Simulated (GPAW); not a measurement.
# Miller's rule in cubic SiC: second-order susceptibility and coherence length for a near-infrared pump

Silicon carbide with space group F-43m is the zincblende polytype. It has no inversion centre, so it can double the frequency of light, but it is cubic and has no birefringence with which to match the phases of pump and harmonic. Anyone designing a frequency doubler from it needs two numbers: the non-linear coefficient at the pump frequency, and the length over which the harmonic grows before it slips out of step. Miller's rule estimates the first from a low-frequency value and the linear dielectric function, which also supplies the second.

## From the anharmonic oscillator to Miller's rule

Take $N$ bound electrons per volume, without damping, in a slightly anharmonic well:

$$\ddot x+\omega_0^2x+ax^2=-\frac{e\mathcal E}{m},\qquad \mathcal E=\mathcal E_\omega e^{-i\omega t}+\text{c.c.}$$

With $D(\omega)=\omega_0^2-\omega^2$, the first two orders in the field are

$$x^{(1)}(\omega)=-\frac{e\mathcal E_\omega}{mD(\omega)},\qquad x^{(2)}(2\omega)=-\frac{a\,e^2\mathcal E_\omega^2}{m^2D(2\omega)D(\omega)^2}.$$

The polarisation is $-Nex$. Dividing it by $\varepsilon_0\mathcal E_\omega$ and $\varepsilon_0\mathcal E_\omega^2$ respectively gives

$$\chi^{(1)}(\omega)=\frac{Ne^2}{\varepsilon_0mD(\omega)},\qquad \chi^{(2)}=\frac{Nae^3}{\varepsilon_0m^2D(2\omega)D(\omega)^2}.$$

Hence

$$\chi^{(2)}=\Delta\,\chi^{(1)}(2\omega)\,\chi^{(1)}(\omega)^2,\qquad \Delta=\frac{\varepsilon_0^2\,m\,a}{N^2e^3}.$$

The frequency has dropped out of $\Delta$. In zincblende, symmetry replaces the term $ax^2$ in the equation for $x$ by one proportional to $yz$. The denominators stay the same, each now belonging to its own axis, and in a cubic crystal all three axes share one $\varepsilon=1+\chi^{(1)}$.

The harmonic wave has wave number $4\pi n_{2\omega}/\lambda$ and its source $4\pi n_\omega/\lambda$, where $\lambda$ is the pump wavelength in vacuum. The harmonic grows until the two differ in phase by $\pi$:

$$\Delta k=\frac{4\pi}{\lambda}(n_{2\omega}-n_\omega),\qquad l_c=\frac{\pi}{|\Delta k|}=\frac{\lambda}{4|n_{2\omega}-n_\omega|}.$$

## Data for zincblende SiC

| quantity | symbol | value | unit | origin |
| --- | --- | --- | --- | --- |
| k-point mesh, second-harmonic calculation | $\mathbf{k}$ | 12×12×12 | – | setting of the run |
| k-point mesh, linear response | $\mathbf{k}'$ | 14×14×14 | – | setting of the run |
| broadening in the second-harmonic sum | $\eta$ | 0.05 | eV | setting of the run |
| bands in that sum | $N_b$ | 16 | – | setting of the run |
| origin of the cell | $\text{cell}$ | measured (diffraction) | – | structure |
| least direct gap on the mesh | $E_g^{dir}$ | 4.542 | eV | computed [1] |
| low pump photon energy | $E_0$ | 0.0500 | eV | computed [2] |
| χ⁽²⁾_xyz there | $\chi^{(2)}(E_0)$ | −26.33 | pm/V | computed [2] |
| pump photon energy | $E$ | 1.141 | eV | chosen condition |
| ε₁ at 2E₀, without local fields | $\varepsilon_{}(2E₀)$ | 7.106 | – | computed [3] |
| ε₁ at E₀, without local fields | $\varepsilon_{}(E₀)$ | 7.105 | – | computed [3] |
| ε₁ at 2E, without local fields | $\varepsilon_{}(2E)$ | 7.789 | – | computed [3] |
| ε₁ at E, without local fields | $\varepsilon_{}(E)$ | 7.260 | – | computed [3] |

[1] Computed: GPAW 26.7.0, DFT, PBE, plane-wave PAW (GPAW data sets), scalar-relativistic, bands on a dense mesh at fixed density.

[2] Computed: GPAW 26.7.0, DFT, PBE, plane-wave PAW (GPAW data sets), scalar-relativistic, independent-particle second-harmonic generation.

[3] Computed: GPAW 26.7.0, DFT, PBE, plane-wave PAW (GPAW data sets), scalar-relativistic, linear-response TDDFT, optical limit.

Constants: $hc$ = 1239.8 eV nm.

The dielectric function and $\chi^{(2)}$ are computed from independent electrons in PBE bands, with the ions held still. This matters for the low-frequency value: in the real crystal, $2E_0$ falls in the region of the optical phonons. The value at $E_0$ therefore stands for the electronic limit, not for a far-infrared experiment. Local fields, the variation of the induced field within a cell, are left out of both quantities. The linear run also gives ε with local fields, but the values without them are the ones that match the second-harmonic sum, which has none. That sum runs over a shifted mesh.

## The susceptibility at the pump

The product of linear susceptibilities at low energy is

$$P_0=(7.106-1)(7.105-1)^2=227.6,$$

which fixes Miller's coefficient:

$$\Delta=\frac{-26.33\ \text{pm/V}}{227.6}=-0.1157\ \text{pm/V}.$$

At the pump energy $E$ the product becomes

$$P=(7.789-1)(7.260-1)^2=266.0,$$

and the rule predicts

$$\chi^{(2)}(E)=-0.1157\ \text{pm/V}\times266.0=-30.78\ \text{pm/V}.$$

The enhancement and the coefficient used in optics are

$$\frac{P}{P_0}=\frac{266.0}{227.6}=1.169,\qquad d=\frac{-30.78\ \text{pm/V}}{2}=-15.4\ \text{pm/V}.$$

Most of the growth comes from the harmonic: its factor rises by about eleven per cent, each pump factor by only two or three. An error in the low-frequency $\chi^{(2)}$ passes to the prediction in full proportion.

The minus sign is a matter of convention. It reverses if Si and C exchange places while the axes stay fixed, or if the axes are turned by a quarter turn about a cube edge.

## The coherence length

The pump wavelength is

$$\lambda=\frac{1239.8\ \text{eV nm}}{1.141\ \text{eV}}=1087\ \text{nm}.$$

Both pump fields see the same index, so their mean is that index:

$$n_{2\omega}=\sqrt{7.789}=2.791,\qquad n_\omega=\sqrt{7.260}=2.694.$$

Subtracting the rounded indices would lose accuracy. Their difference is better found by dividing the difference of their squares by their sum: (7.789 − 7.260) / (2.791 + 2.694) = 0.0964. Hence

$$l_c=\frac{1087\ \text{nm}}{4\times0.0964}=2.8\times10^{3}\ \text{nm}=2.8\ \mu\text{m}.$$

The geometry needs some care. A single beam with fields only along $y$ and $z$ travels along $x$, and dipoles along $x$ do not radiate in that direction. A beam along [110], polarised along $[1\bar10]$, drives a transverse source along $z$ through the same coefficient, with its indices permuted. Since the index is isotropic, $l_c$ is unchanged.

The length depends on a small difference. A shift of 0.01 in one index alone changes it by about a tenth, so two figures are the most it can carry. Both indices come from PBE bands without local fields, and either simplification can shift their difference. The 2.8 µm therefore belongs to this model, and the data above don't fix its error for the real crystal. Reversing the sign of $\chi^{(2)}$ after each $l_c$ gives first-order quasi-phase matching; in this model the period is $2l_c=2\times2.8$ µm = 5.6 µm. A period for an actual device should be set from measured indices.

## How much the rule has predicted

| quantity | model | reference value | unit | model less reference |
| --- | --- | --- | --- | --- |
| χ⁽²⁾ at the pump, against the sum over states at that frequency | −30.78 | −32.83 (a) | pm/V | +2.0 (+6.2 %) |
| enhancement over the low-frequency value | 1.169 | 1.247 (a) | – | −0.078 (−6.3 %) |

(a) Full calculation, as in [2].

The reference is the sum over states at the pump frequency, within the same independent-particle description. The difference in $\chi^{(2)}$ is positive only because both values are negative; in magnitude the rule falls short by 6.2 %. The two rows are one test, not two, since the rule was anchored to the low-frequency value of the same calculation. That anchor supplies most of the agreement. The growth itself is the sharper test: the rule gives 17 % where the sum over states gives 25 %, about two thirds of it.

A likely main cause can be argued from the data. In the oscillator model, a rise of about a tenth in $\chi^{(1)}(2\omega)$ means that $(2\omega/\omega_0)^2$ is about a tenth, which puts $\hbar\omega_0$ near 7 eV. Direct transitions begin much lower, at 4.542 eV. The second-order response contains more energy denominators than the linear one and gives these low transitions more weight, so it grows faster than a rule built on the linear average.

The broadening of the linear response, 0.2 eV, also lowers the predicted growth. With the harmonic some 2.3 eV below the direct gap, its effect is at most of order $(0.2/2.3)^2$, less than one per cent, and cannot explain the miss. The linear and second-order sums also use different meshes. No change of mesh is shown here, so what the meshes add to the miss stays open.

For this pump, then, PBE indices without local fields give a coherence length of 2.8 µm. Within the independent-particle description, Miller's rule serves as an estimate of $\chi^{(2)}$ but understates its dispersion. It will do worse as $2E$ approaches the direct gap, where one average oscillator no longer represents the bands and damping can't be ignored. The PBE bands also have an indirect gap of roughly 1.3 eV, well below the direct one and below the green harmonic. Weak, phonon-assisted absorption can begin at the indirect gap, which is wider in the real crystal than in PBE; a theory of vertical transitions leaves this absorption out.

## The next calculation

The agreement above tests the rule, not the description beneath it, because both sides share the too-small PBE gap and both leave out local fields. For the coherence length there is a short first step: take both indices from the ε with local fields that the linear run already holds. The larger step is to repeat the linear and second-order sums with quasiparticle energies from a GW calculation. The wider gap would lower the magnitude of $\chi^{(2)}$ and weaken its growth towards the pump. It would also reduce $n_{2\omega}-n_\omega$ and so lengthen $l_c$. Adding the electron–hole attraction afterwards would move oscillator strength back to lower energy and undo part of each change.

Measured cost of this study's runs, whether or not they are used above (GPAW, PBE, SiC, 2 atoms, cutoff 500 eV), all on 1 thread of Arm Neoverse V1, shared host:

| run | k-mesh | local-field cutoff | wall time |
| --- | --- | --- | --- |
| SCF | 9×9×9 | – | 3.9 s |
| states at fixed density | 14×14×14 | – | 16 s |
| dielectric function | 14×14×14 | 60 eV | 3.6 s |
| states and momentum matrix elements | 12×12×12 | – | 2 min |
| second-harmonic response | 12×12×12 | – | 18 s |

Each time is that of one step. Some steps read the files of earlier runs, which need not all be listed here.

[Starting structures of one or more of these runs were taken from the Crystallography Open Database.]
